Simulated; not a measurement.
The system is WC (Fm-3m), space group Fm-3m.

Symmetry: Fm-3m, No. 225, cubic system. Conventional cell: a = 4.345 Å, b = 4.345 Å, c = 4.345 Å, α = 90.00°, β = 90.00°, γ = 90.00°. Nearest to W lie 6 C at 2.17 Å. Nearest to C lie 6 W at 2.17 Å. Farther neighbours are not listed.

```xyz
2
Lattice="0.0000 2.1726 2.1726 2.1726 0.0000 2.1726 2.1726 2.1726 0.0000" Properties=species:S:1:pos:R:3 pbc="T T T"
W     0.0000    0.0000    0.0000
C     2.1726    2.1726    2.1726
```

Computed with an electronic-structure code: DFT PBEsol, scalar-relativistic, plane waves, PAW. Run with cutoff 420 eV, 16×16×16 k-mesh, Methfessel-Paxton occupations, smearing width 0.15 eV. With no gap, or one that is small against the smearing, the frequencies hang on the k mesh and the smearing, most of all near Kohn anomalies. Spin-orbit coupling is left out, which can matter for the heavy elements here.

Patterns of degenerate modes are one choice out of their space.

Question: Predict the vibrational modes at Γ.

2 atoms give 6 modes, of which three are translations at zero and 3 are optical. In the optical mode the centre of mass rests, so C takes the share M(W)/(M(C) + M(W)) = 94 % of the kinetic energy. The highest mode in this list at Γ lies at 413.0 cm⁻¹.

Modes at Γ, with each element's share of the kinetic energy:

```
mode  frequency (cm⁻¹)  symmetry  W %  C %
   1               0.0  acoustic   94    6
   2               0.0  acoustic   94    6
   3               0.0  acoustic   94    6
   4             413.0       T1u    6   94
   5             413.0       T1u    6   94
   6             413.0       T1u    6   94
```

Displacements in mode 6 (413.0 cm⁻¹), the largest set to 1:
```
W1   0.00  0.00 -0.07
C2   0.00  0.00  1.00
```

Cost of the run (DFPT phonons, PBEsol, WC, 2 atoms, k-mesh 16×16×16, cutoff 420 eV): 8.2 s of wall time on 4 threads of Arm Neoverse V2, shared host.

[Logs are printed without paths, hosts, clocks, repeated set-up lines and the standing remarks that a program may print on its own settings, such as how far it seeks lower states.]

[Hosts, paths, dates, database ids (printed as entryN), source tags and the programs' standing remarks are cut or masked in the printed files.]
